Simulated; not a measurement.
## V_F in InF3 (R-3c), charge 0

How does the lattice of InF3 (R-3c) respond to V_F at charge 0, and which states lie at the filling edge? The model is a cell of 64 host atoms with 1 F taken out.

Calculated with an electronic-structure code; plane-wave PAW DFT, PBEsol; relaxation and single points of a defect supercell.

### Step 1. The starting structure

The cell holds 63 atoms: 16 In and 47 F. Cell: a = 11.500 Å, b = 11.500 Å, c = 11.500 Å, α = 55.9°, β = 55.9°, γ = 55.9°. It derives from InF3 (space group R-3c). Nearest the centre at fractional (0.313, 0.437, 0.625): In56 at 2.08 Å, In10 at 2.08 Å, F35 at 2.93 Å, F11 at 2.93 Å, F12 at 2.93 Å, F18 at 2.93 Å, F46 at 2.95 Å, F14 at 2.95 Å.

Structure file:

```xyz
63
Lattice="5.3935 3.1140 9.6680 -5.3935 3.1140 9.6680 0.0000 -6.2279 9.6680" Properties=species:S:1:pos:R:3 pbc="T T T"
In    0.0000    0.0000    0.0000
In    0.0000    0.0000    7.2510
F     1.6810   -0.2024    8.4595
F    -1.0158   -1.3546    8.4595
F     0.6652   -1.5570    6.0425
F     1.0158    1.3546    6.0425
F    -1.6810    0.2024    6.0425
F    -0.6652    1.5570    8.4595
In    0.0000   -3.1140    4.8340
In    0.0000   -3.1140   12.0850
F     1.6810   -3.3163   13.2935
F    -1.0158   -4.4686   13.2935
F     0.6652   -4.6709   10.8765
F     1.0158   -1.7594   10.8765
F    -1.6810   -2.9116   10.8765
In   -2.6968    1.5570    4.8340
In   -2.6968    1.5570   12.0850
F    -1.0158    1.3546   13.2935
F    -3.7125    0.2024   13.2935
F    -2.0315    0.0000   10.8765
F    -1.6810    2.9116   10.8765
F    -4.3778    1.7594   10.8765
F    -3.3620    3.1140   13.2935
In   -2.6968   -1.5570    9.6680
In   -2.6968   -1.5570   16.9190
F    -1.0158   -1.7594   18.1275
F    -3.7125   -2.9116   18.1275
F    -2.0315   -3.1140   15.7105
F    -1.6810   -0.2024   15.7105
F    -4.3778   -1.3546   15.7105
F    -3.3620    0.0000   18.1275
In    2.6968    1.5570    4.8340
In    2.6968    1.5570   12.0850
F     4.3778    1.3546   13.2935
F     1.6810    0.2024   13.2935
F     3.3620    0.0000   10.8765
F     3.7125    2.9116   10.8765
F     1.0158    1.7594   10.8765
F     2.0315    3.1140   13.2935
In    2.6968   -1.5570    9.6680
In    2.6968   -1.5570   16.9190
F     4.3778   -1.7594   18.1275
F     1.6810   -2.9116   18.1275
F     3.3620   -3.1140   15.7105
F     3.7125   -0.2024   15.7105
F     1.0158   -1.3546   15.7105
F     2.0315    0.0000   18.1275
In    0.0000    3.1140    9.6680
In    0.0000    3.1140   16.9190
F     1.6810    2.9116   18.1275
F    -1.0158    1.7594   18.1275
F     0.6652    1.5570   15.7105
F     1.0158    4.4686   15.7105
F    -1.6810    3.3163   15.7105
F    -0.6652    4.6709   18.1275
In    0.0000    0.0000   14.5020
In    0.0000    0.0000   21.7530
F     1.6810   -0.2024   22.9615
F    -1.0158   -1.3546   22.9615
F     0.6652   -1.5570   20.5445
F     1.0158    1.3546   20.5445
F    -1.6810    0.2024   20.5445
F    -0.6652    1.5570   22.9615
```

Screening for the image-charge correction: ε∞ = (2.34, 2.34, 2.39), ε0 = (6.02, 6.02, 6.89), from a response run on this crystal (DFPT, PBEsol) at that run's own cell.

The cell's shortest repeat is 10.8 Å.

The run is spin-polarised, with the moment locked to 1 μB.

### Step 2. Relaxation, PBEsol

Each atom starts 0.05 Å or so off its site in a random direction: a symmetric start keeps its symmetry, and would miss off-centre moves and Jahn–Teller distortions. Forces are taken at one point at (¼, ¼, ¼). The electron count is odd, so at least one spin is unpaired; this run locks the moment at 1 μB.

q0_M1.relax/input.yaml reads:

```yaml
crystal:
  lattice:
    - [2.69676968, 1.5569807, 4.83400228]
    - [-2.69676968, 1.5569807, 4.83400228]
    - [0.0, -3.1139614, 4.83400228]
  atoms:
    - { symbol: In, position: [0.0, 0.0, 0.0] }
    - { symbol: In, position: [0.5, 0.5, 0.5] }
    - { symbol: F, position: [0.87334068, 0.25, 0.62665932] }
    - { symbol: F, position: [0.25, 0.62665932, 0.87334068] }
    - { symbol: F, position: [0.37334068, 0.12665932, 0.75] }
    - { symbol: F, position: [0.75, 0.37334068, 0.12665932] }
    - { symbol: F, position: [0.12665932, 0.75, 0.37334068] }
    - { symbol: F, position: [0.62665932, 0.87334068, 0.25] }
  supercell: [2, 2, 2]
  defects: [{ vacancy: 15 }]
basis:
  ecutwfc: 420
  xc_grid: 2
hamiltonian:
  xc: pbesol
kpoints:
  mp_grid: { grid: [1, 1, 1], shift: [0.25, 0.25, 0.25] }
magnetization:
  spin_polarized: true
  initial_magnetization: 1
  spin_locking: { lock_magnetization: hard }
scf:
  occupations: { method: fixed }
  max_iter: 80
output:
  forces: true
  charged_corrections: { epsilon: [2.34, 2.34, 2.39], static_epsilon: [6.02, 6.02, 6.89] }
relax:
  f_tol: 0.02
  max_steps: 80
  random_displacement: { amplitude: 0.05, seed: 9569 }
checkpoint:
  write: "../q0_M1.relax.run"
  compress: false
  write_wavefunctions: true
  write_every: 100000
```

The run is started by

```bash
dft run input.yaml --threads 4 --pin off --max-ram 7536MiB --backend cpu --events-out ev --progress --plain --runs-dir out
```

Numbers of over 12 decimals in the logs are rounded to 6 here.

What it wrote:

```text
[... repeated set-up lines and file paths are left out, and long positions are rounded to six places ...]
Engine: dft, aarch64-unknown-linux-gnu
Pseudopotentials: kind: paw
Pseudopotential: In, paw, valence charge 13, recommended cutoff 420 eV (normal), In.paw
Pseudopotential: F, paw, valence charge 7, recommended cutoff 420 eV (normal), F.paw
Functional definition: PBEsol
  exchange = pbesol_x
  correlation = pbesol_c
Crystal: 63 atoms, lattice volume = 974.261 Å³
Basis set: ecut = 420 eV, 19017 PW (Γ), exchange–correlation on 160×160×160 points (8 copies of the dense FFT grid, shifted against one another)
Bands: 332, of which v1, the nominal top of the filled ones, is band 269 counted from 1 (268 counted from 0)
Symmetry: 1 space group operations
k-points: 1
Non-local potential: In, projectors of the file, l = 0: 2, l = 1: 2, l = 2: 2, l = 3: 2
Non-local potential: F, projectors of the file, l = 0: 2, l = 1: 2, l = 2: 1
PAW form: soft (Blöchl's): semilocal exchange-correlation on the pseudo side does not see the compensation charge
PAW frozen core: In, regenerated for the run's functional, and the local potential with it (the file was generated under x = pbe(κ = 0.804, μ = 0.219515), c = pbe(β = 0.066725))
PAW frozen core: F, regenerated for the run's functional, and the local potential with it (the file was generated under x = pbe(κ = 0.804, μ = 0.219515), c = pbe(β = 0.066725))
PAW one-centre angular grid: In, 590 points (default); XC on 64 Gauss nodes
PAW one-centre angular grid: F, 110 points (default); XC on 64 Gauss nodes
Initial density: superposition of atomic densities (chi_scale 0.1, normalization cell, long waves kept (reshape's long-wave potential 0.27 eV rms))
Starting moments: Σ|m| = 1 μB on 63 of 63 sites
Initial wavefunctions: pseudopotential atomic-orbital guess
Functional: x = pbesol(κ = 0.804, μ = 0.123457), c = pbesol(β = 0.046)
SCF iter   1: F=—  HF=-126082.882913 eV  |F-HF|=—  |Δ(HF+E_count)|=         —  Δρ=5.53e-2 (↑5.48e-2 ↓5.53e-2)  dr2=8.51e1  dr2_m=4.47e-2  M=1.000 μB ∫|m|=1.020 μB  β_m=0.30  ethr=3.10e-3  ⟨swp⟩=4.0  Hψ=2108  notcnv=0  defer=122
preconditioner: auto → Resta (q_TF=auto, 2.470 Å⁻¹)  ε∞=3.2  [insulator: Δε(μ)=1.275 eV  Ē_g=18.486 eV  n_scr=258 (ndim 8)  ℏωp=27.6 eV  f_vac=0.145  ε∞_Penn≈3.2]
spin=Collinear: Resta preconditioning applied to the charge; magnetization (m = ρ↑ − ρ↓) channel mixes plain (no charge-response kernel on spin).
SCF iter   2: F=—  HF=-126060.823758 eV  |F-HF|=—  |Δ(HF+E_count)|=    2.21e1  Δρ=2.86e-2 (↑2.80e-2 ↓2.86e-2)  dr2=2.53e1  dr2_m=2.24e-2  M=1.000 μB ∫|m|=1.028 μB  β_m=0.45  ethr=3.10e-3  ⟨swp⟩=2.5  Hψ=1173  notcnv=0  defer=121
SCF iter   3: F=—  HF=-126051.083709 eV  |F-HF|=—  |Δ(HF+E_count)|=    9.74e0  Δρ=7.03e-3 (↑6.79e-3 ↓7.03e-3)  dr2=2.20e0  dr2_m=3.48e-3  M=1.000 μB ∫|m|=1.041 μB  β_m=0.55  ethr=3.10e-3  ⟨swp⟩=2.0  Hψ=1085  notcnv=0  defer=118
SCF iter   4: F=—  HF=-126050.098214 eV  |F-HF|=—  |Δ(HF+E_count)|=   9.85e-1  Δρ=1.89e-3 (↑1.87e-3 ↓1.89e-3)  dr2=1.78e-1  dr2_m=2.86e-4  M=1.000 μB ∫|m|=1.053 μB  β_m=0.71  ethr=4.09e-4  ⟨swp⟩=2.5  Hψ=1079  notcnv=0  defer=123
SCF iter   5: F=—  HF=-126050.102039 eV  |F-HF|=—  |Δ(HF+E_count)|=   3.82e-3  Δρ=1.08e-3 (↑1.08e-3 ↓1.06e-3)  dr2=3.41e-2  dr2_m=2.07e-5  M=1.000 μB ∫|m|=1.058 μB  β_m=0.69  ethr=3.31e-5  ⟨swp⟩=3.0  Hψ=1262  notcnv=0  defer=123
SCF iter   6: F=—  HF=-126050.104845 eV  |F-HF|=—  |Δ(HF+E_count)|=   2.81e-3  Δρ=4.19e-4 (↑4.08e-4 ↓4.19e-4)  dr2=6.14e-3  dr2_m=3.32e-6  M=1.000 μB ∫|m|=1.058 μB  β_m=0.75  ethr=6.34e-6  ⟨swp⟩=2.5  Hψ=1088  notcnv=0  defer=123
SCF iter   7: F=—  HF=-126050.109032 eV  |F-HF|=—  |Δ(HF+E_count)|=   4.19e-3  Δρ=1.12e-4 (↑1.12e-4 ↓1.12e-4)  dr2=5.47e-4  dr2_m=1.19e-7  M=1.000 μB ∫|m|=1.058 μB  β_m=0.86  ethr=1.14e-6  ⟨swp⟩=2.0  Hψ=1011  notcnv=0  defer=123
SCF iter   8: F=—  HF=-126050.109898 eV  |F-HF|=—  |Δ(HF+E_count)|=   8.66e-4  Δρ=9.02e-5 (↑8.94e-5 ↓9.02e-5)  dr2=2.00e-4  dr2_m=5.26e-8  M=1.000 μB ∫|m|=1.058 μB  β_m=0.70  ethr=1.02e-7  ⟨swp⟩=2.0  Hψ=1088  notcnv=0  defer=123
SCF iter   9: F=-126050.109939 eV  HF=-126050.109924 eV  |F-HF|=1.46e-5  |Δ(HF+E_count)|=   2.66e-5  Δρ=9.32e-6 (↑9.32e-6 ↓9.13e-6)  dr2=4.20e-6  dr2_m=1.55e-8  M=1.000 μB ∫|m|=1.058 μB  ethr=1.86e-9  ⟨swp⟩=2.0  Hψ=2288  notcnv=0
SCF 1 converged in 9 iterations: F = -126050.109939 eV  dr2 = 4.20e-6
  greatest PAW one-centre occupation: 0.993 electrons in one spin orbital (limit 2), on the In atom at site 8 (counted from 0), in its partial waves of l = 2
relax step   1: F+E_penalty+E_count = -126050.10993907 eV  Δ(F+E_penalty+E_count) = +0.000e0 eV  max|allowed force component| = 1.381e0 eV/Å  Δτ_max = 0.0000 Å  (9 SCF iters, dr2 threshold 1.00e-5 eV, accepted)
[... the SCF cycles and remarks between the steps are left out from here to the last step ...]
relax step   2: F+E_penalty+E_count = -126050.77177468 eV  Δ(F+E_penalty+E_count) = -6.618e-1 eV  max|allowed force component| = 5.372e-1 eV/Å  Δτ_max = 0.0761 Å  (5 SCF iters, dr2 threshold 1.00e-4 eV, accepted)
relax step   3: F+E_penalty+E_count = -126050.89576395 eV  Δ(F+E_penalty+E_count) = -1.240e-1 eV  max|allowed force component| = 1.680e-1 eV/Å  Δτ_max = 0.2000 Å  (7 SCF iters, dr2 threshold 1.80e-5 eV, accepted)
relax step   4: F+E_penalty+E_count = -126050.94575496 eV  Δ(F+E_penalty+E_count) = -4.999e-2 eV  max|allowed force component| = 1.404e-1 eV/Å  Δτ_max = 0.1423 Å  (8 SCF iters, dr2 threshold 2.76e-6 eV, accepted)
relax step   5: F+E_penalty+E_count = -126050.96529849 eV  Δ(F+E_penalty+E_count) = -1.954e-2 eV  max|allowed force component| = 5.005e-2 eV/Å  Δτ_max = 0.0518 Å  (7 SCF iters, dr2 threshold 1.93e-6 eV, accepted)
SCF iter   1: F=—  HF=-126050.978599 eV  |F-HF|=—  |Δ(HF+E_count)|=         —  Δρ=1.09e-3 (↑1.09e-3 ↓1.08e-3)  dr2=2.99e-2  dr2_m=1.69e-4  M=1.000 μB ∫|m|=1.091 μB  β_m=0.30  ethr=2.58e-5  ⟨swp⟩=5.0  Hψ=1509  notcnv=0  defer=123
SCF iter   2: F=—  HF=-126050.971521 eV  |F-HF|=—  |Δ(HF+E_count)|=   7.08e-3  Δρ=6.79e-4 (↑6.79e-4 ↓6.74e-4)  dr2=1.06e-2  dr2_m=6.25e-5  M=1.000 μB ∫|m|=1.091 μB  β_m=0.51  ethr=5.57e-6  ⟨swp⟩=2.0  Hψ=1165  notcnv=0  defer=123
SCF iter   3: F=—  HF=-126050.968119 eV  |F-HF|=—  |Δ(HF+E_count)|=   3.40e-3  Δρ=9.87e-5 (↑9.71e-5 ↓9.87e-5)  dr2=1.10e-4  dr2_m=8.79e-7  M=1.000 μB ∫|m|=1.091 μB  β_m=0.63  ethr=1.97e-6  ⟨swp⟩=3.0  Hψ=1002  notcnv=0  defer=123
SCF iter   4: F=—  HF=-126050.968177 eV  |F-HF|=—  |Δ(HF+E_count)|=   5.80e-5  Δρ=4.06e-5 (↑4.06e-5 ↓4.04e-5)  dr2=3.99e-5  dr2_m=9.37e-8  M=1.000 μB ∫|m|=1.091 μB  β_m=0.63  ethr=2.05e-8  ⟨swp⟩=2.0  Hψ=1075  notcnv=0  defer=117
SCF iter   5: F=—  HF=-126050.967802 eV  |F-HF|=—  |Δ(HF+E_count)|=   3.75e-4  Δρ=8.55e-6 (↑8.38e-6 ↓8.55e-6)  dr2=4.45e-6  dr2_m=7.25e-9  M=1.000 μB ∫|m|=1.091 μB  β_m=0.79  ethr=7.43e-9  ⟨swp⟩=2.0  Hψ=1087  notcnv=0  defer=112
SCF iter   6: F=—  HF=-126050.967804 eV  |F-HF|=—  |Δ(HF+E_count)|=   1.53e-6  Δρ=4.57e-6 (↑4.57e-6 ↓4.47e-6)  dr2=8.05e-7  dr2_m=3.83e-10  M=1.000 μB ∫|m|=1.091 μB  β_m=0.83  ethr=8.28e-10  ⟨swp⟩=2.0  Hψ=1079  notcnv=0  defer=112
SCF iter   7: F=—  HF=-126050.967804 eV  |F-HF|=—  |Δ(HF+E_count)|=   3.91e-7  Δρ=3.49e-6 (↑3.48e-6 ↓3.49e-6)  dr2=3.36e-7  dr2_m=1.01e-10  M=1.000 μB ∫|m|=1.091 μB  β_m=0.74  ethr=1.50e-10  ⟨swp⟩=2.0  Hψ=1089  notcnv=0  defer=112
SCF iter   8: F=-126050.967804 eV  HF=-126050.967804 eV  |F-HF|=2.12e-8  |Δ(HF+E_count)|=   2.26e-8  Δρ=8.55e-7 (↑8.55e-7 ↓8.28e-7)  dr2=3.18e-8  dr2_m=5.53e-11  M=1.000 μB ∫|m|=1.091 μB  ethr=1.86e-11  ⟨swp⟩=2.0  Hψ=1910  notcnv=0
SCF 6 converged in 8 iterations: F = -126050.967804 eV  dr2 = 3.18e-8
relax step   6: F+E_penalty+E_count = -126050.96780418 eV  Δ(F+E_penalty+E_count) = -2.506e-3 eV  max|allowed force component| = 1.734e-2 eV/Å  Δτ_max = 0.0232 Å  (8 SCF iters, accepted)
NSCF: frozen V_eff on 1 k-points
the band table was solved once a step of the walk had ended and its energy, with any forces and stress, was formed, with the checks that follow a solve (2717 applications of the Hamiltonian). They found nothing against the state; [...]
SCF converged after 8 iterations
Stability checked in part: among states of this total moment the steps that led to this state did not find it unstable. No probe was made; neither looks for a lower state of another moment (fixed_total_moment; see scf.lower_state_search)
Magnetization: 1.0000 μB (269.0000 up, 268.0000 down)
Absolute magnetization: 1.0440 μB (∫|ρ↑−ρ↓|, with the PAW one-centre terms)
Spin contamination: 0.0003 ħ² per cell (⟨S²⟩ above its minimum at these occupations)
Per-site moments (μB) at R_I (Å): [(0.00526411, 0.852453), (0.00589573, 0.859044), (0.0037361, 0.855980), [... 60 left out ...]
Free energy (F): -126050.967804 eV
Harris-Foulkes:  -126050.967804 eV  (|F-HF|=2.12e-8)
Internal energy: -126050.967804 eV  (E = F + TS)
E sigma→0 (E₀):  -126050.967804 eV
Fermi energy:    4.925809 (↑ 4.925809, ↓ 0.872715) eV
--- Per-component energies (eV) ---
  E_band       = -3403.756412
  E_kinetic    = 13591.905597
  E_local      = -52939.581431  (includes V_loc(G=0)·N_el)
  E_nonlocal   = 9451.800228
  E_hartree    = 20453.173629
  E_xc         = -7045.353393
  E_vxc        = -6284.852871  (∫ρ·V_xc dr)
  E_paw        = -74574.748315  (= ΣΔE_a)
  E_vpaw       = -8129.466270  (= ΣTr[D̂ρ^β])
  E_aug_tail   = 0.095995  (compensation charges beyond the density's cutoff)
  E_ewald      = -34994.029358
  E_core_change = 5.769244  (= ΣΔE_core)
  E_smearing   = -0.000000  (= −TS)
  E_closure    = -0.000000  (closes the sum)
  Σ components = -126050.967804   (vs F -126050.967804, Δ=0.00e0)
--- Forces (eV/Å), atoms counted from 1 ---
  atom   1  In    -0.00641613     0.00487710     0.00798916
  atom   2  In     0.00134211    -0.00013765     0.00021701
  [... 7 atoms left out ...]
  atom  10  In    -0.00140082    -0.01620978    -0.00426347
  atom  11  F      0.01067653    -0.00104864     0.00258304
  atom  12  F     -0.00397968    -0.00955507     0.00662627
  [... 1 atom left out ...]
  atom  14  F      0.00184034     0.00265945    -0.00419229
  atom  15  F     -0.01136044     0.00158795    -0.01010214
  [... 2 atoms left out ...]
  atom  18  F     -0.00322396     0.00794101    -0.00558507
  [... 10 atoms left out ...]
  atom  29  F     -0.00886677    -0.00113879     0.00789697
  [... 5 atoms left out ...]
  atom  35  F      0.00981263     0.00055525    -0.00196508
  [... 10 atoms left out ...]
  atom  46  F      0.00108948    -0.00282283     0.00360131
  [... 9 atoms left out ...]
  atom  56  In    -0.00000686     0.01734414     0.00648594
  [... 7 atoms left out ...]
  max |Σ_I F_I| component: 5.81e-5 eV/Å
--- Band table (eV) ---
  k-point 0 ↑: bands = ["-19.3918", "-19.3357", "-19.2456", "-19.1970", [... 324 left out ...] "14.4935", "14.5482", "14.6997", "14.8019"]
  k-point 0 ↓: bands = ["-19.3808", "-19.3242", "-19.2318", "-19.1804", [... 324 left out ...] "14.5212", "14.5779", "14.7414", "14.8334"]
--- Relaxed structure (6 steps of the walk, 6 accepted, 0 SCFs on fresh bases) ---
  F+E_penalty+E_count = -126050.96780418 eV   max|allowed force component| = 1.734e-2 eV/Å
  atoms:
    - { symbol: In, position: [-0.004574, -0.005143, 0.006022] }
    - { symbol: In, position: [0.248063, 0.251454, 0.250447] }
    [... 7 atoms left out ...]
    - { symbol: In, position: [0.246692, 0.227071, 0.762619] }
    - { symbol: F, position: [0.435880, 0.136173, 0.810136] }
    - { symbol: F, position: [0.131307, 0.319351, 0.925287] }
    [... 1 atom left out ...]
    - { symbol: F, position: [0.377242, 0.186995, 0.563604] }
    - { symbol: F, position: [0.072589, 0.378650, 0.682439] }
    [... 2 atoms left out ...]
    - { symbol: F, position: [0.430169, 0.618308, 0.325159] }
    [... 10 atoms left out ...]
    - { symbol: F, position: [0.370746, 0.677049, 0.568147] }
    [... 5 atoms left out ...]
    - { symbol: F, position: [0.613155, 0.313674, 0.440511] }
    [... 10 atoms left out ...]
    - { symbol: F, position: [0.562411, 0.372315, 0.686981] }
    [... 9 atoms left out ...]
    - { symbol: In, position: [0.522264, 0.502905, 0.487987] }
    [... 7 atoms left out ...]
```

The job ended after 3.5 min (4 threads of Arm Neoverse V1, shared host; peak memory 3.6 GiB; 14 min of CPU time).

Relaxation path:

| step | energy less that of the first step (eV) | largest force component (eV/Å) |
| --- | --- | --- |
| 1 | 0.0000 | 1.3812 |
| 2 | -0.6618 | 0.5372 |
| 3 | -0.7858 | 0.1679 |
| 4 | -0.8358 | 0.1404 |
| 5 | -0.8554 | 0.0501 |
| 6 | -0.8579 | 0.0173 |

The atoms that moved most (Å, from the sites as typed, ahead of the random displacement, the mean shift of all atoms taken out):

| atom | dx | dy | dz | length |
| --- | --- | --- | --- | --- |
| In10 | 0.105 | -0.157 | -0.129 | 0.229 |
| In56 | 0.103 | 0.157 | 0.129 | 0.228 |
| F52 | 0.178 | 0.106 | 0.076 | 0.221 |
| F13 | 0.177 | -0.107 | -0.076 | 0.220 |
| F55 | -0.145 | 0.000 | 0.000 | 0.145 |
| F15 | 0.029 | 0.070 | 0.086 | 0.115 |
| F12 | 0.001 | 0.113 | 0.011 | 0.114 |
| F29 | 0.028 | -0.069 | -0.085 | 0.114 |

The largest force component ends at 0.0173 eV/Å, within the tolerance of 0.02 eV/Å. The energy fell by 0.86 eV, counted from the randomly displaced start.

The atoms nearest to the centre after the run:

| atom | distance (Å) |
| --- | --- |
| In56 | 2.302 |
| In10 | 2.311 |
| F18 | 2.819 |
| F12 | 2.824 |
| F29 | 2.836 |
| F15 | 2.841 |
| F35 | 2.845 |
| F11 | 2.851 |

(Continued in part 2 of 2.)

[Logs are printed without paths, hosts, clocks, repeated set-up lines and the standing remarks that a program may print on its own settings, such as how far it seeks lower states.]

[Hosts, paths, dates, database ids (printed as entryN), source tags and the programs' standing remarks are cut or masked in the printed files.]

[A defect's name tells the site on which it was built; relaxed atoms can leave that site.]

[For some hosts the program warned that the k-mesh of the response run may be too coarse for force constants and the static dielectric constant; such warnings are not shown here.]
